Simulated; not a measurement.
# BaF2 (Fm-3m): F_i (8-fold void), q = −1, part 2 of 2

Aim: the structure, spin and electronic states of F_i (8-fold void) in BaF2 (Fm-3m) with charge −1. The model is a cell of 24 host atoms with 1 F put in.

Plane-wave PAW DFT, PBE; relaxation and single points of a defect supercell at fixed charge in a uniform background.

So far: The structure; Relaxation, PBE.

## (3) Single point on the relaxed structure

Level of this step: plane-wave PAW DFT, PBE; single point of a charged defect supercell on the structure relaxed with PBE.

This run also reports how far each state near the gap is spread.

qm1.point/input.yaml reads:

```yaml
crystal:
  checkpoint: "../qm1.relax.run"
  host: checkpoint
total_charge: -1
basis:
  ecutwfc: 420
  xc_grid: 2
hamiltonian:
  xc: pbe
kpoints:
  mp_grid: { grid: [1, 1, 1], shift: [0.25, 0.25, 0.25] }
scf:
  occupations: { method: fermi_dirac, width: 0.01 }
  max_iter: 100
output:
  forces: true
  eigenvalues: true
  charged_corrections:
    epsilon: 2.34
    static_epsilon: 9.09
    defect_position: [0.25, 0.25, 0.25]
  eigenstates: { localisation: true }
  populations: true
  band_densities: [{ bands: [v1, v1] }, { bands: [c1, c1] }]
  write_density: true
  write_potential: true
  volumetric_format: npy
  elf: true
checkpoint:
  read: "../qm1.relax.run"
  write: "../qm1.point.run"
  compress: false
  write_wavefunctions: false
  write_every: 100000
```

On the command line:

```
> dft run input.yaml --threads 2 --pin off --max-ram 3768MiB --backend cpu --events-out ev --progress --plain --runs-dir out
```

Numbers of over 12 decimals in the logs are rounded to 6 here.

What it wrote:

```text
[...]
crystal.checkpoint: the structure is that of <dir>, a `relax` run, at its step 6: its result, under pbe at a charge of -1 e; 25 atoms read, 0 with a starting moment; crystal.structure_sha256 for this input is
[...]
Crystal: 25 atoms, lattice volume = 487.050 Å³
Basis set: ecut = 420 eV, 9505 PW (Γ), exchange–correlation on 120×120×120 points (8 copies of the dense FFT grid, shifted against one another)
Bands: 125, of which v1, the nominal top of the filled ones, is band 100 counted from 1 (99 counted from 0)
Symmetry: 1 space group operations
[...]
k-points: 1
[...]
Stability of the state it starts from, as read at its close in the unpolarized treatment: not read negative (Ritz values of 1 − χ₀K, real part plus size of imaginary part, from 1.0 to 1.4, by its mixing steps under no symmetry)
[...]
iter 1 solved again at ethr=6.56e-11 eV; its pass at ethr=3.10e-3 eV (dr2=1.31e-7 eV) is discarded
[...]
SCF iter   3: F=-61380.734403 eV  HF=-61380.734403 eV  |F-HF|=3.62e-9  |Δ(HF+E_count)|=   7.56e-9  Δρ=1.54e-6  dr2=7.54e-9  ethr=3.04e-11  ⟨swp⟩=6.0  Hψ=707  notcnv=0
SCF 1 converged in 3 iterations: F = -61380.734403 eV  dr2 = 7.54e-9
[...]
SCF converged after 3 iterations
Free energy (F): -61380.734403 eV
[...]
Internal energy: -61380.734403 eV  (E = F + TS)
E sigma→0 (E₀):  -61380.734403 eV
Fermi energy:    7.110945 eV
[...]
--- Forces (eV/Å), atoms counted from 1 ---
  atom   1  Ba    -0.00012438     0.00056306    -0.00150136
  atom   2  F     -0.01041899    -0.00671354    -0.00766051
  atom   3  F      0.00644640     0.00432960     0.00418678
  [... 1 atom left out ...]
  atom   5  F     -0.00093432    -0.00017724     0.00147031
  atom   6  F      0.00283692     0.00113470    -0.00000834
  [... 1 atom left out ...]
  atom   8  F     -0.00115488     0.00438817    -0.00074961
  atom   9  F      0.00281183    -0.00159800     0.00376417
  [... 4 atoms left out ...]
  atom  14  F     -0.00691758     0.00533325     0.00503850
  atom  15  F      0.00595138    -0.00616741    -0.00399655
  [... 3 atoms left out ...]
  atom  19  Ba    -0.00098589    -0.00421164     0.00141355
  [... 5 atoms left out ...]
  atom  25  F      0.00091231    -0.00288104    -0.00438395
  max |Σ_I F_I| component: 2.30e-5 eV/Å
--- Charged-cell corrections in eV (Makov–Payne, q = -1.000 e, ε = 2.340 of the electrons, 9.090 with the ions) ---
[...]
E_corr1          = +1.129504  (monopole, q²α_M/2εL)
  F Makov-Payne    = n/a  (the rows are of the electrons' constant alone; dft place-levels tells what screens the charge)
[...]
--- Band table (eV) ---
[...]
--- Löwdin populations: 25 sites ---
  site symbol       q [e]
     0     Ba      8.2061
     1      F      7.7892
     2      F      7.7890
  [... 1 atom left out ...]
     4      F      7.7909
     5      F      7.7909
  [... 1 atom left out ...]
     7      F      7.7909
     8      F      7.7909
  [... 4 atoms left out ...]
    13      F      7.7908
    14      F      7.7909
  [... 3 atoms left out ...]
    18     Ba      8.2170
  [... 5 atoms left out ...]
    24      F      7.7872
  spilling = 0.009137 (of n_electrons = 200.000000)
--- Band densities, each state counted as filled ---
  window                                       electrons  max residual (eV)  cut levels
  bands: [v1, v1]                               2.000000             1.8e-9           0
  bands: [c1, c1]                               2.000000             2.1e-5           0
```

It took 13 s on 2 threads of Arm Neoverse N1, shared host; peak memory 0.64 GiB.

States next to the filling edge at the first k-point, on the run's own zero (eigenstates.tsv). The participation number counts the atoms that a state is spread over, of 25; bands count from 0.

| spin | band | energy (eV) | occupation | participation | largest share on | share |
| --- | --- | --- | --- | --- | --- | --- |
| both | 94 | 3.046 | 2.00 | 7.2 | F12 | 0.22 |
| both | 95 | 3.046 | 2.00 | 7.3 | F18 | 0.23 |
| both | 96 | 3.102 | 2.00 | 9.4 | F23 | 0.19 |
| both | 97 | 4.117 | 2.00 | 1.4 | F25 | 0.84 |
| both | 98 | 4.133 | 2.00 | 1.5 | F25 | 0.82 |
| both | 99 | 4.136 | 2.00 | 1.5 | F25 | 0.82 |
| both | 100 | 10.080 | 0.00 | 22.8 | F14 | 0.05 |
| both | 101 | 10.415 | 0.00 | 21.3 | Ba10 | 0.09 |
| both | 102 | 10.416 | 0.00 | 21.3 | Ba19 | 0.07 |
| both | 103 | 11.149 | 0.00 | 17.6 | F24 | 0.07 |
| both | 104 | 11.368 | 0.00 | 20.1 | Ba10 | 0.10 |

Under PBE at one point at (¼, ¼, ¼), the highest filled state is spread over 1 of 25 atoms, and the lowest empty one, 5.94 eV above it, is spread over 23 of 25 atoms.

Löwdin populations of the atoms near the centre, and their excess over far atoms of the same element, which can also hold differences between inequivalent host sites (the log counts sites from 0):

| atom | distance from the centre (Å) | electrons | excess |
| --- | --- | --- | --- |
| F25 | 0.01 | 7.787 | -0.006 |
| F14 | 2.82 | 7.791 | -0.003 |
| F6 | 2.83 | 7.791 | -0.003 |
| F9 | 2.83 | 7.791 | -0.003 |
| F2 | 2.84 | 7.789 | -0.004 |
| F8 | 2.84 | 7.791 | -0.003 |
| F5 | 2.84 | 7.791 | -0.003 |
| F3 | 2.84 | 7.789 | -0.005 |

Smooth density of the highest filled band in the ac plane at fractional y = 0.250, through the centre, with atoms of F within 0.45 Å of it.

Ten steps, logarithmic in the rise over the least value, from '_' (0.0 Å⁻³) to '@' (3.0 Å⁻³), each cell a mean:
```
__________________________________________________
__________________________________________________
__________________________________________________
__________________________________________________
__________________________________________________
__________________________________________________
__________________________________________________
__________________________________________________
__________________________________________________
__________________________________________________
__________________________________________________
__________________________________________________
__________________________________________________
______....________________________________________
____..::--::______________________________________
____::==++++::____________________________________
____..==##@@**....________________________________
______::++@@@@%%++::______________________________
________::==##@@##==..____________________________
____________==##**==::____________________________
____________..--==--..____________________________
________________......____________________________
__________________________________________________
__________________________________________________
```
Columns run along a (8.8 Å), rows up along c (8.8 Å). Atoms in or near the plane, at fractional coordinates: F at (0.25, 0.25).

Smooth density of the lowest empty band in the ac plane at fractional y = 0.250, through the centre, with atoms of F within 0.45 Å of it.

Ten steps, logarithmic in the rise over the least value, from '_' (0.00 × 1e-2 Å⁻³) to '@' (1.32 × 1e-2 Å⁻³), each cell a mean:
```
####%%%%%%%%##**++====++**##%%%%%%%%%%##**==--==**
**##%%%%@@@@%%%%##++==++##%%%%@@@@@@%%%%##++::..==
**##%%@@@@@@@@@@%%##****##%%@@@@@@@@@@@@%%**==::--
**##%%@@@@@@@@@@@@%%##**##%%@@@@@@@@@@@@@@%%**++++
##%%%%@@@@@@@@@@@@@@%%####%%@@@@@@@@@@@@@@@@%%##**
##%%%%@@@@@@@@@@@@@@%%%%##%%%%@@@@@@@@@@@@@@@@%%##
####%%@@@@@@@@@@@@@@%%%%######%%@@@@@@@@@@@@@@%%%%
######%%@@@@@@@@@@@@%%##******##%%@@@@@@@@@@@@@@%%
##****##%%@@@@@@@@@@%%##**==--++##%%@@@@@@@@@@@@%%
##++++**##%%@@@@@@@@%%##**--..::++##%%@@@@@@@@%%%%
**++====**##%%%%%%%%%%####++::::==**##%%%%%%%%%%##
++==----==****############**++++++**############**
==--::::::==++++********##################******++
--::......::----======**####%%%%%%%%%%%%##**++====
::....______....::----++##%%%%@@@@@@@@@@%%##**++--
--..____________..::--++##%%@@@@@@@@@@@@@@%%##**++
==::..____::--::__..--++**%%@@@@@@@@@@@@@@@@%%##**
++==::__..==++==..__::==**##%%@@@@@@@@@@@@@@@@%%##
**==--..__--==--..__..--++##%%@@@@@@@@@@@@@@@@%%%%
**++--::____....______::--++##%%@@@@@@@@@@@@@@@@%%
**++--::::..__________..::==++##%%%%@@@@@@@@@@%%%%
**++==------::..____..::----==**##%%%%%%%%%%%%%%%%
##**++++++====--::..::--==++++++**##%%%%%%########
########******++--::--==++****############******##
```
Columns run along a (8.8 Å), rows up along c (8.8 Å). Atoms in or near the plane, at fractional coordinates: F at (0.25, 0.25).

ELF in the ac plane at fractional y = 0.250, through the centre, with atoms of F within 0.45 Å of it. It is the smooth field of the valence electrons, not physical close to the nuclei.

Values, 13 rows by 16 columns, each cell a mean:
```
0.05 0.06 0.11 0.04 0.03 0.15 0.26 0.18 0.05 0.04 0.11 0.06 0.04 0.22 0.37 0.25
0.15 0.03 0.01 0.01 0.02 0.12 0.29 0.33 0.16 0.03 0.01 0.01 0.02 0.12 0.29 0.33
0.07 0.03 0.01 0.00 0.00 0.02 0.08 0.13 0.10 0.04 0.01 0.00 0.00 0.02 0.06 0.09
0.09 0.06 0.02 0.00 0.00 0.00 0.02 0.04 0.06 0.04 0.02 0.00 0.00 0.00 0.02 0.06
0.31 0.32 0.15 0.03 0.01 0.01 0.02 0.11 0.28 0.30 0.14 0.02 0.01 0.01 0.02 0.13
0.18 0.32 0.22 0.05 0.02 0.07 0.05 0.05 0.23 0.42 0.30 0.06 0.03 0.08 0.04 0.04
0.03 0.07 0.07 0.03 0.03 0.16 0.26 0.15 0.05 0.15 0.20 0.06 0.06 0.23 0.24 0.08
0.04 0.04 0.16 0.18 0.07 0.09 0.28 0.32 0.14 0.03 0.03 0.02 0.04 0.22 0.35 0.23
0.04 0.13 0.62 0.75 0.61 0.18 0.08 0.16 0.13 0.04 0.01 0.00 0.01 0.06 0.15 0.15
0.02 0.07 0.57 0.73 0.66 0.68 0.15 0.02 0.02 0.02 0.01 0.00 0.00 0.01 0.02 0.02
0.13 0.07 0.14 0.58 0.76 0.76 0.30 0.03 0.09 0.12 0.06 0.01 0.00 0.00 0.03 0.09
0.32 0.33 0.13 0.07 0.24 0.30 0.12 0.03 0.17 0.34 0.26 0.06 0.01 0.02 0.02 0.11
0.15 0.32 0.24 0.05 0.02 0.04 0.04 0.02 0.07 0.26 0.31 0.11 0.04 0.13 0.12 0.04
```
Columns run along a (8.8 Å), rows up along c (8.8 Å). Atoms in or near the plane, at fractional coordinates: F at (0.25, 0.25).

## (4) A twin run

A result that moves with a numerical setting isn't converged in it, so settings are changed against the first run's last step.

qm1.try1/input.yaml reads:

```yaml
crystal:
  lattice:
    - [0.0, 6.2447416, 6.2447416]
    - [6.2447416, 0.0, 6.2447416]
    - [6.2447416, 6.2447416, 0.0]
  atoms:
    - { symbol: Ba, position: [-0.00159351, 0.00061021, 0.00068279] }
    - { symbol: F, position: [0.11696129, 0.11956252, 0.11981529] }
    - { symbol: F, position: [0.37980203, 0.38199187, 0.38216852] }
[... 1 atom line left out ...]
    - { symbol: F, position: [0.11626001, 0.11865434, 0.64386878] }
    - { symbol: F, position: [0.37988526, 0.38206445, 0.85741906] }
[... 1 atom line left out ...]
    - { symbol: F, position: [0.11610319, 0.64386718, 0.11876425] }
    - { symbol: F, position: [0.37969182, 0.85725491, 0.38241971] }
[... 3 atom lines left out ...]
    - { symbol: Ba, position: [0.49044077, 0.00818933, 0.00848034] }
    - { symbol: F, position: [0.64163966, 0.11847754, 0.11883676] }
    - { symbol: F, position: [0.85598769, 0.38170318, 0.38214049] }
    - { symbol: Ba, position: [0.49008068, 0.00867942, 0.49248397] }
[... 2 atom lines left out ...]
    - { symbol: Ba, position: [0.49005086, 0.49221031, 0.00899297] }
[... 5 atom lines left out ...]
    - { symbol: F, position: [0.25021272, 0.25091662, 0.25060761] }
  host:
    repeats: [2, 2, 2]
    atoms:
      - { symbol: Ba, position: [0.0, 0.0, 0.0] }
      - { symbol: F, position: [0.25, 0.25, 0.25] }
      - { symbol: F, position: [0.75, 0.75, 0.75] }
total_charge: -1
basis:
  ecutwfc: "36.7 Ry"
  xc_grid: 2
hamiltonian:
  xc: pbe
kpoints:
  mp_grid: { grid: [1, 1, 1], shift: [0.25, 0.25, 0.25] }
scf:
  occupations: { method: fixed }
  max_iter: 100
output:
  forces: true
  eigenvalues: true
  charged_corrections:
    epsilon: 2.34
    static_epsilon: 9.09
    defect_position: [0.25, 0.25, 0.25]
```

What it wrote:

```text
[...]
Crystal: 25 atoms, lattice volume = 487.050 Å³
Basis set: ecut = 499.328938 eV, 12339 PW (Γ), exchange–correlation on 144×144×144 points (8 copies of the dense FFT grid, shifted against one another)
Bands: 125, of which v1, the nominal top of the filled ones, is band 100 counted from 1 (99 counted from 0)
Symmetry: 1 space group operations
[...]
k-points: 1
[...]
SCF iter   1: F=—  HF=-61380.926534 eV  |F-HF|=—  |Δ(HF+E_count)|=         —  Δρ=1.21e-2  dr2=4.62e-1  ethr=1.77e-3  ⟨swp⟩=6.0  Hψ=506  notcnv=0  defer=22
[...]
SCF iter   3: F=—  HF=-61380.804962 eV  |F-HF|=—  |Δ(HF+E_count)|=   3.64e-3  Δρ=7.87e-4  dr2=4.04e-3  ethr=1.26e-5  ⟨swp⟩=3.0  Hψ=292  notcnv=0  defer=14
automatic band count: iteration 3 solves 116 bands in place of 125: the levels show a gap, and the empty bands left out lie too high to hold charge; the band table lists the bands solved (type scf.n_extra_bands for more)
SCF iter   4: F=—  HF=-61380.805981 eV  |F-HF|=—  |Δ(HF+E_count)|=   1.02e-3  Δρ=1.78e-4  dr2=1.87e-4  ethr=2.02e-6  ⟨swp⟩=2.0  Hψ=210  notcnv=0  defer=13
[...]
SCF iter   9: F=-61380.806583 eV  HF=-61380.806583 eV  |F-HF|=1.09e-8  |Δ(HF+E_count)|=   4.09e-8  Δρ=9.98e-7  dr2=3.94e-9  ethr=5.00e-11  ⟨swp⟩=4.0  Hψ=431  notcnv=0
SCF 1 converged in 9 iterations: F = -61380.806583 eV  dr2 = 3.94e-9
[...]
SCF converged after 9 iterations
Free energy (F): -61380.806583 eV
[...]
Internal energy: -61380.806583 eV  (E = F + TS)
E sigma→0 (E₀):  -61380.806583 eV
Fermi energy:    4.136312 eV
[...]
--- Forces (eV/Å), atoms counted from 1 ---
  atom   1  Ba    -0.00010080     0.00058672    -0.00147690
  atom   2  F     -0.01060564    -0.00690038    -0.00784878
  atom   3  F      0.00658583     0.00446422     0.00432472
  [... 1 atom left out ...]
  atom   5  F     -0.00081148    -0.00005303     0.00141245
  atom   6  F      0.00271208     0.00100944     0.00004895
  [... 1 atom left out ...]
  atom   8  F     -0.00103516     0.00433515    -0.00063366
  atom   9  F      0.00267901    -0.00153742     0.00363573
  [... 4 atoms left out ...]
  atom  14  F     -0.00694926     0.00543481     0.00513681
  atom  15  F      0.00602050    -0.00630259    -0.00412874
  [... 3 atoms left out ...]
  atom  19  Ba    -0.00101094    -0.00422974     0.00104658
  [... 5 atoms left out ...]
  atom  25  F      0.00091746    -0.00285770    -0.00435220
  max |Σ_I F_I| component: 2.97e-6 eV/Å
[...]
E_corr1          = +1.129504  (monopole, q²α_M/2εL)
[...]
--- Band table (eV) ---
[...]
```

Run time: 20 s. Hardware: 2 threads; peak memory 0.81 GiB; 38 s of CPU time.

The change under test: basis.ecutwfc = "36.7 Ry" (was 420). Keys that steer the run, such as step limits, occupations and the start, can differ too, as the input shows.

The energy moves by -0.072 eV against the sound run on this structure.

From the caveats of place-levels on the PBE run of this state at one point at (¼, ¼, ¼), each cut to its opening words:

- charge −1: how wide its charge is, is not read beside other atoms or cores, and a band state would take no correction
- charge −1: its alignment with the host at atomic sites is doubtful: the cell is too small to show whether the defect's potential has decayed: take a larger one

## (5) What came out

```
charge                                                                 : −1
total moment                                                           : none, the run has no spin polarisation
energy gained in the first finished relaxation of this state as set up : 1.11 eV, from the start as set up
largest displacement from the places given at the start                : 0.14 Å
neighbours of F25                                                      : F 2.82, F 2.83, F 2.83, F 2.84, F 2.84, F 2.84, F 2.84, F 2.85 Å
correction by place-levels, image charge and alignment (PBE)           : -0.11 eV
highest filled state at the first k-point                              : spread over 1 of 25 atoms
lowest empty state at the first k-point                                : 5.94 eV above it, spread over 23 of 25 atoms
```

At charge −1 the cell relaxes by 1.11 eV from its start (a figure that depends in part on that start) in its first finished relaxation; after the last one (PBE) atoms stand up to 0.14 Å from the places given at the start; at the first k-point the highest filled state is spread over 1 of 25 atoms and the lowest empty one lies 5.94 eV above it. place-levels (PBE) holds charge −1 at 0 μB, and puts (0/−1) at 0.49 eV above the valence top, with a gap of 6.72 eV. The energy fell by 1.108 eV from the randomly displaced start; against the sites as typed, F3 ends farthest off, by 0.14 Å, once the mean shift is taken out. Limits: one k-point off the zone centre stands for the whole zone; the images are only 8.8 Å apart; PBE makes the gap too small and tends to spread out bound carriers; spin–orbit coupling, which can matter with heavy atoms, is left out.

[Logs are printed without paths, hosts, clocks, repeated set-up lines and the standing remarks that a program may print on its own settings, such as how far it seeks lower states.]

[Hosts, paths, dates, database ids (printed as entryN), source tags and the programs' standing remarks are cut or masked in the printed files.]

[A defect's name tells the site on which it was built; relaxed atoms can leave that site.]

[For some hosts the program warned that the k-mesh of the response run may be too coarse for force constants and the static dielectric constant; such warnings are not shown here.]
